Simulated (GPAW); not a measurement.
**Quasiparticle gap of HgS (P3_221) in GPAW**

How does a plane-wave GW calculation on HgS (P3_221) run from the first input to the gap?

Method: PBE and many-body steps on it, plane waves, in GPAW 26.7.0.

## (1) The starting structure

Symmetry: P3_221, No. 154, trigonal system. Conventional cell: a = 4.431 Å, b = 4.431 Å, c = 9.746 Å, α = 90.00°, β = 90.00°, γ = 120.00°. Nearest to Hg lie 2 S at 2.39 Å. Nearest to S lie 2 Hg at 2.39 Å. Farther neighbours and most contacts between anions are not listed.

As a file:

```
Hg S
1.0
     4.43071    0.00000    0.00000
    -2.21535    3.83711    0.00000
     0.00000    0.00000    9.74559
Hg S
3 3
Direct
  0.24155 0.00000 0.66667
  0.75845 0.75845 0.00000
  0.00000 0.24155 0.33333
  0.54349 0.00000 0.16667
  0.45651 0.45651 0.50000
  0.00000 0.54349 0.83333
```

The cell and positions are those that the Materials Project relaxed with its own functionals (PBE, PBE+U or r2SCAN), kept fixed. Spin-orbit coupling is left out unless a step names it.

## (2) Ground state

This step: GPAW 26.7.0; DFT, PBE, plane waves, PAW.

The ground-state density comes first.

Input file run.py:

```python
import json
import numpy as np
from gpaw.mpi import world
from ase import Atoms
from gpaw import GPAW, PW, FermiDirac

atoms = Atoms(['Hg', 'Hg', 'Hg', 'S', 'S', 'S'],
    cell=[[4.4307081365, 0.0000000000, 0.0000000000],
      [-2.2153540683, 3.8371058030, 0.0000000000],
      [0.0000000000, 0.0000000000, 9.7455910000]],
    scaled_positions=[[0.2415500000, 0.0000000000, 0.6666666667],
      [0.7584500000, 0.7584500000, 0.0000000000],
      [0.0000000000, 0.2415500000, 0.3333333333],
      [0.5434880000, 0.0000000000, 0.1666666667],
      [0.4565120000, 0.4565120000, 0.5000000000],
      [0.0000000000, 0.5434880000, 0.8333333333]],
    pbc=(True, True, True))
calc = GPAW(mode=PW(450),
    xc='PBE',
    kpts={'size': (6, 6, 4), 'gamma': True},
    occupations=FermiDirac(0.001),
    nbands=-9,
    convergence={'density': 1e-6, 'bands': -3},
    maxiter=100,
    txt='gs.txt')
atoms.calc = calc
res = {'energy': atoms.get_potential_energy()}
kpts = calc.get_ibz_k_points()
res['kpts'] = kpts
res['eigenvalues'] = [calc.get_eigenvalues(kpt=k) for k in range(len(kpts))]
res['n_electrons'] = calc.get_number_of_electrons()
calc.write('gs.gpw')

if world.rank == 0:
    with open('result.json', 'w') as f:
        json.dump(res, f, default=lambda x: x.tolist())
```

Started as:

```sh
$ mpirun -n 8 gpaw python run.py
```

Numbers of over 12 decimals in the logs are rounded to 6 here.

The log of the run:

```text
__  _  _
 | _ |_)|_||  |
 |__||  | ||/\| - 26.7.0

Input parameters:
  mode=PW(ecut=450.000000),
  convergence={'density': 1e-06, 'bands': -3},
  kpts=MonkhorstPack(size=(6, 6, 4), gamma=True),
  maxiter=100,
  nbands=-9,
  occupations=Occupations(name='fermi-dirac', width=0.001, fixmagmom=False),
  xc=XC(name='PBE')
  [... matrices ...]
Diagonalizing LCAO Hamiltonian
Converting LCAO to pw mode

        S

             Hg
              S

         Hg

                S
                Hg

Atoms  # Å, Bohr magnetons
|   | symbol |         x |        y |        z |    initial magnetic moments |
| 0 |     Hg |  1.070238 | 0.000000 | 6.497061 | ( 0.0000,  0.0000,  0.0000) |
| 1 |     Hg |  1.680235 | 2.910253 | 0.000000 | ( 0.0000,  0.0000,  0.0000) |
| 2 |     Hg | -0.535119 | 0.926853 | 3.248530 | ( 0.0000,  0.0000,  0.0000) |
| 3 |      S |  2.408037 | 0.000000 | 1.624265 | ( 0.0000,  0.0000,  0.0000) |
| 4 |      S |  1.011336 | 1.751685 | 4.872795 | ( 0.0000,  0.0000,  0.0000) |
| 5 |      S | -1.204018 | 2.085421 | 8.121326 | ( 0.0000,  0.0000,  0.0000) |

Unit cell  # Å
| periodic |         x |        y |        z |  lengths |     angles |
|      yes |  4.430708 | 0.000000 | 0.000000 | 4.430708 |  90.000000 |
|      yes | -2.215354 | 3.837106 | 0.000000 | 4.430708 |  90.000000 |
|      yes |  0.000000 | 0.000000 | 9.745591 | 9.745591 | 120.000000 |

Number of symmetries: 2
Symmetry operations  # r_c * U_cc + t_c -> r_c
|   | kind |            matrix            |
| 0 |  E   |  1, 0, 0,  0, 1, 0,  0, 0, 1 |
| 1 |  C2  |  0, 1, 0,  1, 0, 0,  0, 0,-1 |

BZ-sampling:
  Number of BZ points: 144
  Number of IBZ points: 47

  Monkhorst-Pack size: [6, 6, 4]
  Monkhorst-Pack shift: [0.083333, 0.083333, 0.125]

K-points  # in reciprocal-cell coordinates
|     |                                coordinates |     weight |
|   0 | (  0.00000000,   0.00000000,   0.00000000) | 0.00694444 |
|   1 | (  0.00000000,   0.00000000,   0.25000000) | 0.01388889 |
|   2 | (  0.00000000,   0.00000000,   0.50000000) | 0.00694444 |
|   3 | (  0.16666667,  -0.16666667,  -0.25000000) | 0.01388889 |
|   4 | (  0.16666667,  -0.16666667,   0.00000000) | 0.01388889 |
|   5 | (  0.16666667,  -0.16666667,   0.25000000) | 0.01388889 |
|   6 | (  0.16666667,  -0.16666667,   0.50000000) | 0.01388889 |
|   7 | (  0.16666667,   0.00000000,  -0.25000000) | 0.02777778 |
|   8 | (  0.16666667,   0.00000000,   0.00000000) | 0.02777778 |
|   9 | (  0.16666667,   0.00000000,   0.25000000) | 0.02777778 |
| ... |                                            |            |
|  46 | (  0.50000000,   0.50000000,   0.50000000) | 0.00694444 |

Plane wave coefficients: 3651
Cutoff: 450.000000 eV

Spin-components: 1 (collinear spins)
Bands:           45
Projectors:      33
Spin-degeneracy: 2
Datatype:        complex128

  Storage: CPU
  Wave functions: 123_549_840 bytes (15_443_730 per core)
  Projectors: 71_384_352 bytes (8_923_044 per core)
  [... matrices ...]
Parallelization:
  kpt:    8
  domain: 1
  band:   1

Density:
  Valence electrons: 72.0
  Components: 1
  Grid points: [24 24 48]
  Charge: 0.0  # |e|

Potential:
  Grid points: [24 24 48]

species:
  Hg:
    name:    Mercury
    Z:       80.0
    valence: 18
    core:    62
    charge:  0.0  # [|e|]
    compensation charges:
      type: gauss
      rc: 0.41  # [Å]
      lmax: 2
    cutoffs:
      filter: 2.17  # [Å]
      core: 2.06  # [Å]
    projectors
    | kind |    occ | energy [eV] | rcut [Å] |
    |   6s |  2.000 |      -6.783 |    1.307 |
    |   5p |  6.000 |     -66.572 |    1.291 |
    |   6p |  0.000 |      -1.056 |    1.291 |
    |   5d | 10.000 |      -9.891 |    1.302 |
    |    s |        |      20.429 |    1.307 |
    |    d |        |      17.320 |    1.302 |

    Using partial waves for Hg as LCAO basis

  S:
    name:    Sulfur
    Z:       16.0
    valence: 6
    core:    10
    charge:  0.0  # [|e|]
    compensation charges:
      type: gauss
      rc: 0.24  # [Å]
      lmax: 2
    cutoffs:
      filter: 1.77  # [Å]
      core: 1.66  # [Å]
    projectors
    | kind |    occ | energy [eV] | rcut [Å] |
    |   3s |  2.000 |     -17.254 |    0.974 |
    |   3p |  4.000 |      -7.008 |    0.979 |
    |    s |        |       9.957 |    0.974 |
    |    p |        |      20.203 |    0.979 |
    |    d |        |       0.000 |    0.900 |

    Using partial waves for S as LCAO basis

Reference energy: -1632040.195875  # eV

eigensolver:
  PPCG
  Converge bands: -3
  niter=2

density mixing:
  MSR1-Mixer
  Pratt-step length: 0.05
  Maximum mixing coefficient: 0.75
  Old densities: 10
  SVD Regularization: 0.005
  Good broyden scale: 1.0
  Trust region scale: 1.0
  Backstep threshold: 4.0
  History deletion threshold: 6.0
  Fourier metric: weight=20.0, sigma=0.015

occupation numbers:
  Fermi-Dirac:
    width: 0.0010  # eV

poisson solver:
  ecut: 3600.000000  # eV

xc functional:
  name: PBE with 2 nearest neighbor stencil

Initialization done in: 2.073 s

convergence criteria:
- Maximum integral of absolute [dens]ity change: 1e-06 electrons / valence electron
- Maximum [total energy] change in last 3 cyles: 0.0005 eV / valence electron
- Maximum integral of absolute [eigenst]ate change: 4e-08 eV^2 / valence electron
maximum number of iterations: 100

SCF iterations
|iter     |     time |      energy | eigst |  dens |
|iter:   1|  |  -17.511798 | +0.36 |       |
|iter:   2|  |  -17.141361 | -0.73 | -1.25 |
|iter:   3|  |  -15.946108 | -0.93 | -1.30 |
|iter:   4|  |  -15.954410 | -1.90 | -1.72 |
|iter:   5|  |  -15.974355c| -2.50 | -2.11 |
|iter:   6|  |  -15.977020c| -3.33 | -2.93 |
|iter:   7|  |  -15.977379c| -3.80 | -3.51 |
|iter:   8|  |  -15.977329c| -4.37 | -3.53 |
|iter:   9|  |  -15.977346c| -4.97 | -4.14 |
|iter:  10|  |  -15.977347c| -5.90 | -4.70 |
|iter:  11|  |  -15.977347c| -6.63 | -5.22 |
|iter:  12|  |  -15.977347c| -7.35 | -5.52 |
|iter:  13|  |  -15.977347c| -7.70c| -5.92 |
|iter:  14|  |  -15.977347c| -8.02c| -6.27c|

Converged in 14 steps
SCF loop duration: 10.159 s (0.726 s/step)
Energy contributions relative to reference atoms: (reference = -1632040.195875)
  [... matrices ...]
Energy contributions:
  Kinetic:          68.804194
  Coulomb:         -57.731625
  Zero:             -6.282649
  External:          0.000000
  Xc:              -20.767268
  Entropy:          -0.000000
  Spinorbit:         0.000000
  ----------------------------
  Free energy:     -15.977347
  Extrapolated:    -15.977347

dipole moment: (-14.785097, -25.608539, -33.746061)  # |e|*Ang

Fermi level: 3.493
Eigenvalues  # (at kpt = [0.000, 0.000, 0.000])
| band index |      eig [eV] | occ [0-2] |
|          0 |       -59.703 |     2.000 |
|        ... |               |           |
|         28 |        -0.629 |     2.000 |
|         29 |         1.370 |     2.000 |
|         30 |         1.396 |     2.000 |
|         31 |         1.743 |     2.000 |
|         32 |         1.743 |     2.000 |
|         33 |         2.836 |     2.000 |
|         34 |         2.929 |     2.000 |
|         35 |         2.929 |     2.000 |
|         36 |         4.652 |     0.000 |
[...]
|         40 |         7.685 |     0.000 |
|         41 |         8.486 |     0.000 |
|         42 |         9.470 |     0.000 |
|         43 |         9.470 |     0.000 |
|         44 |        10.271 |     0.000 |

Gap: 1.697 eV
Transition (v -> c):
  (s=0, k=1, n=35, [0.00, 0.00, 0.25]) -> (s=0, k=0, n=36, [0.00, 0.00, 0.00])
Direct/indirect transitions are different
Direct gap: 1.723 eV
Transition at: (s=0, k=0, n=35, [0.00, 0.00, 0.00])
# Writing to gs.gpw (mode='')
  [... matrices ...]
```

Run time: 14 s. Hardware: 8 MPI ranks of AMD EPYC 9B45 (Zen 5), shared host; peak memory 1.8 GiB.

Numbers from this step:

- total energy: -15.98 eV
- gap: 1.697 eV
- k of the valence top: 0, 0, 0.25
- k of the conduction bottom: 0, 0, 0
- least direct gap: 1.723 eV

The gap is indirect, with the least direct gap 0.03 eV higher.

## (3) Bands along the symmetry lines

The cheap functional maps the bands first; the places of the edges decide which points the dearer methods must see.

Input file run.py:

```python
import json
import numpy as np
from gpaw.mpi import world
from gpaw import GPAW

path = [[0.000000, 0.000000, 0.000000],
    [0.062500, 0.000000, 0.000000],
    [0.125000, 0.000000, 0.000000],
    [0.187500, 0.000000, 0.000000],
    [0.250000, 0.000000, 0.000000],
    [0.312500, 0.000000, 0.000000],
    [0.375000, 0.000000, 0.000000],
    [0.437500, 0.000000, 0.000000],
    [0.500000, 0.000000, 0.000000],
    [0.479167, 0.041667, 0.000000],
    [0.458333, 0.083333, 0.000000],
    [0.437500, 0.125000, 0.000000],
    [0.416667, 0.166667, 0.000000],
    [0.395833, 0.208333, 0.000000],
    [0.375000, 0.250000, 0.000000],
    [0.354167, 0.291667, 0.000000],
    [0.333333, 0.333333, 0.000000],
    [0.291667, 0.291667, 0.000000],
    [0.250000, 0.250000, 0.000000],
    [0.208333, 0.208333, 0.000000],
    [0.166667, 0.166667, 0.000000],
    [0.125000, 0.125000, 0.000000],
    [0.083333, 0.083333, 0.000000],
    [0.041667, 0.041667, 0.000000],
    [0.000000, 0.000000, 0.000000],
    [0.000000, 0.000000, 0.062500],
    [0.000000, 0.000000, 0.125000],
    [0.000000, 0.000000, 0.187500],
    [0.000000, 0.000000, 0.250000],
    [0.000000, 0.000000, 0.312500],
    [0.000000, 0.000000, 0.375000],
    [0.000000, 0.000000, 0.437500],
    [0.000000, 0.000000, 0.500000],
    [0.062500, 0.000000, 0.500000],
    [0.125000, 0.000000, 0.500000],
    [0.187500, 0.000000, 0.500000],
    [0.250000, 0.000000, 0.500000],
    [0.312500, 0.000000, 0.500000],
    [0.375000, 0.000000, 0.500000],
    [0.437500, 0.000000, 0.500000],
    [0.500000, 0.000000, 0.500000],
    [0.479167, 0.041667, 0.500000],
    [0.458333, 0.083333, 0.500000],
    [0.437500, 0.125000, 0.500000],
    [0.416667, 0.166667, 0.500000],
    [0.395833, 0.208333, 0.500000],
    [0.375000, 0.250000, 0.500000],
    [0.354167, 0.291667, 0.500000],
    [0.333333, 0.333333, 0.500000],
    [0.291667, 0.291667, 0.500000],
    [0.250000, 0.250000, 0.500000],
    [0.208333, 0.208333, 0.500000],
    [0.166667, 0.166667, 0.500000],
    [0.125000, 0.125000, 0.500000],
    [0.083333, 0.083333, 0.500000],
    [0.041667, 0.041667, 0.500000],
    [0.000000, 0.000000, 0.500000],
    [0.500000, 0.000000, 0.500000],
    [0.500000, 0.000000, 0.437500],
    [0.500000, 0.000000, 0.375000],
    [0.500000, 0.000000, 0.312500],
    [0.500000, 0.000000, 0.250000],
    [0.500000, 0.000000, 0.187500],
    [0.500000, 0.000000, 0.125000],
    [0.500000, 0.000000, 0.062500],
    [0.500000, -0.000000, 0.000000],
    [0.333333, 0.333333, 0.500000],
    [0.333333, 0.333333, 0.437500],
    [0.333333, 0.333333, 0.375000],
    [0.333333, 0.333333, 0.312500],
    [0.333333, 0.333333, 0.250000],
    [0.333333, 0.333333, 0.187500],
    [0.333333, 0.333333, 0.125000],
    [0.333333, 0.333333, 0.062500],
    [0.333333, 0.333333, 0.000000]]
calc = GPAW('gs.gpw').fixed_density(kpts=path,
    symmetry='off',
    nbands=46,
    convergence={'bands': 42},
    txt='bands.txt')
res = {}
kpts = calc.get_ibz_k_points()
res['kpts'] = kpts
res['eigenvalues'] = [calc.get_eigenvalues(kpt=k) for k in range(len(kpts))]
res['n_electrons'] = calc.get_number_of_electrons()

if world.rank == 0:
    with open('result.json', 'w') as f:
        json.dump(res, f, default=lambda x: x.tolist())
```

Started as:

```sh
$ mpirun -n 8 gpaw python run.py
```

The log of the run:

```text
Diagonalizing LCAO Hamiltonian
Converting LCAO to pw mode
convergence criteria:
- Maximum integral of absolute [eigenst]ate change: 4e-08 eV^2 / valence electron
maximum number of iterations: 100

SCF iterations
|iter     |     time |      energy | eigst |  dens |
|iter:   1|  |             | +0.40 |       |
|iter:   2|  |             | -0.79 |       |
|iter:   3|  |             | -1.96 |       |
[...]
|iter:  10|  |             | -6.41 |       |
|iter:  11|  |             | -7.10 |       |
|iter:  12|  |             | -7.54c|       |
SCF steps: 12
  __  _  _
 | _ |_)|_||  |
 |__||  | ||/\| - 26.7.0

Input parameters:
  mode=PW(ecut=450.000000),
  convergence={'bands': 42},
  gpts=array([24, 24, 48]),
  kpts=KPoints(kpts=array([[ 0.      ,  0.      ,  0.      ],
         [ 0.0625  ,  0.      ,  0.      ],
         [ 0.125   ,  0.      ,  0.      ],
         [ 0.1875  ,  0.      ,  0.      ],
[...]
[ 0.479167,  0.041667,  0.      ],
         [ 0.458333,  0.083333,  0.      ],
[...]
[ 0.416667,  0.166667,  0.      ],
[...]
[ 0.5     ,  0.      ,  0.0625  ],
         [ 0.5     , -0.      ,  0.      ],
[...]
[ 0.333333,  0.333333,  0.125   ],
         [ 0.333333,  0.333333,  0.0625  ],
         [ 0.333333,  0.333333,  0.      ]])),
  maxiter=100,
  nbands=46,
  occupations=Occupations(name='fermi-dirac', width=0.001, fixmagmom=False),
  parallel={},
  symmetry=Symmetry(point_group=False, time_reversal=False),
  xc=XC(name='PBE')
```

Wall time 15 s (8 MPI ranks); peak memory 2 GiB; 2 min of CPU time.

This step gave:

```yaml
gap: 1.696 eV
k_of_the_valence_top: 0, 0, 0.3125
k_of_the_conduction_bottom: 0, 0, 0
least_direct_gap: 1.723 eV
```

The gap is 1.696 eV, −0.001 eV from the run before at this level.

The electronic bands at the labelled points (eV, zero at the top of the highest filled band):

| point | band 33 | band 34 | band 35 | band 36 | band 37 | band 38 | band 39 | band 40 |
| --- | --- | --- | --- | --- | --- | --- | --- | --- |
| Γ | -1.21 | -0.12 | -0.03 | -0.03 | 1.70 | 3.45 | 3.45 | 4.73 |
| halfway | -1.27 | -0.77 | -0.39 | -0.16 | 2.49 | 3.32 | 3.86 | 4.02 |
| M | -1.56 | -0.75 | -0.53 | -0.40 | 2.30 | 3.20 | 3.34 | 3.55 |
| halfway | -1.57 | -0.76 | -0.65 | -0.58 | 2.53 | 3.12 | 3.54 | 4.18 |
| K | -2.13 | -0.80 | -0.58 | -0.58 | 2.90 | 3.04 | 3.04 | 5.23 |
| halfway | -1.34 | -0.74 | -0.74 | -0.18 | 2.75 | 3.25 | 3.74 | 4.49 |
| Γ | -1.21 | -0.12 | -0.03 | -0.03 | 1.70 | 3.45 | 3.45 | 4.73 |
| halfway | -1.17 | -0.08 | -0.06 | 0.00 | 1.93 | 3.11 | 3.33 | 4.60 |
| A | -1.13 | -0.08 | -0.02 | -0.02 | 2.49 | 2.49 | 3.21 | 4.63 |
| halfway | -1.24 | -0.62 | -0.43 | -0.20 | 2.68 | 2.96 | 3.79 | 4.11 |
| L | -1.45 | -1.36 | -0.45 | -0.44 | 2.40 | 3.10 | 3.32 | 4.07 |
| halfway | -1.68 | -1.34 | -0.78 | -0.43 | 2.74 | 3.11 | 3.82 | 4.05 |
| H | -1.73 | -1.31 | -1.31 | -0.50 | 3.11 | 3.49 | 3.49 | 4.89 |
| halfway | -1.30 | -0.66 | -0.54 | -0.33 | 2.75 | 3.01 | 3.78 | 4.58 |
| A | -1.13 | -0.08 | -0.02 | -0.02 | 2.49 | 2.49 | 3.21 | 4.63 |
| jump to L | -1.45 | -1.36 | -0.45 | -0.44 | 2.40 | 3.10 | 3.32 | 4.07 |
| halfway | -1.53 | -1.02 | -0.52 | -0.41 | 2.52 | 2.79 | 3.49 | 3.83 |
| M | -1.56 | -0.75 | -0.53 | -0.40 | 2.30 | 3.20 | 3.34 | 3.55 |
| jump to H | -1.73 | -1.31 | -1.31 | -0.50 | 3.11 | 3.49 | 3.49 | 4.89 |
| halfway | -1.89 | -1.01 | -1.01 | -0.45 | 3.01 | 3.15 | 3.34 | 5.07 |
| K | -2.13 | -0.80 | -0.58 | -0.58 | 2.90 | 3.04 | 3.04 | 5.23 |

## (4) Empty states on the mesh, 3×3×2 mesh, 143 bands

The sums over transitions need many empty states on a uniform mesh; this step solves for them.

Input file run.py:

```python
import json
import numpy as np
from gpaw.mpi import world
from gpaw import GPAW

calc = GPAW('gs.gpw').fixed_density(kpts={'size': (3, 3, 2), 'gamma': True},
    nbands=166,
    convergence={'bands': 143},
    txt='nscf.txt')
calc.write('full.gpw', mode='all')
res = {}
kpts = calc.get_ibz_k_points()
res['kpts'] = kpts
res['eigenvalues'] = [calc.get_eigenvalues(kpt=k) for k in range(len(kpts))]
res['n_electrons'] = calc.get_number_of_electrons()

if world.rank == 0:
    with open('result.json', 'w') as f:
        json.dump(res, f, default=lambda x: x.tolist())
```

Started as:

```sh
$ mpirun -n 8 gpaw python run.py
```

The log of the run:

```text
Diagonalizing LCAO Hamiltonian
Converting LCAO to pw mode
convergence criteria:
- Maximum integral of absolute [eigenst]ate change: 4e-08 eV^2 / valence electron
maximum number of iterations: 100

SCF iterations
|iter     |     time |      energy | eigst |  dens |
|iter:   1|  |             | +3.64 |       |
|iter:   2|  |             | +2.40 |       |
|iter:   3|  |             | +1.33 |       |
[...]
|iter:  13|  |             | -6.93 |       |
|iter:  14|  |             | -7.29 |       |
|iter:  15|  |             | -7.78c|       |
SCF steps: 15
  __  _  _
 | _ |_)|_||  |
 |__||  | ||/\| - 26.7.0

Input parameters:
  mode=PW(ecut=450.000000),
  convergence={'bands': 143},
  gpts=array([24, 24, 48]),
  kpts=MonkhorstPack(size=(3, 3, 2), gamma=True),
  maxiter=100,
  nbands=166,
  occupations=Occupations(name='fermi-dirac', width=0.001, fixmagmom=False),
  parallel={},
  xc=XC(name='PBE')
# Writing to full.gpw (mode='all')
  [... matrices ...]

timing:  # [seconds]
  Total: 0.044  # ━━━━━━━━━━━━━━━━━━━━━━━━━━━━━━━━━━━━━━━━━━━━━━━━━━━━━━━━━━━
```

Run time: 10 s. Hardware: 8 MPI ranks; peak memory 2 GiB; 79 s of CPU time.

This step gave:

- gap: 1.712 eV
- k of the valence top: 0, 0, 0.5
- k of the conduction bottom: 0, 0, 0
- least direct gap: 1.723 eV
- k points computed: 8
- lowest point of the top converged band, above the valence top: 38.19 eV

On this mesh the gap is 1.712 eV.

[end of part 1 of 2]

[Paths, hosts, dates, memory and timing lines, banners, echoed tables and standing remarks are left out of the program output.]

[Logs are printed without paths, hosts, clocks, repeated set-up lines and the standing remarks that a program may print on its own settings, such as how far it seeks lower states.]

[Runs of the session that timed out or met a known fault of the program may be left out.]

[Hosts, paths, dates, database ids (printed as entryN), source tags and the programs' standing remarks are cut or masked in the printed files.]
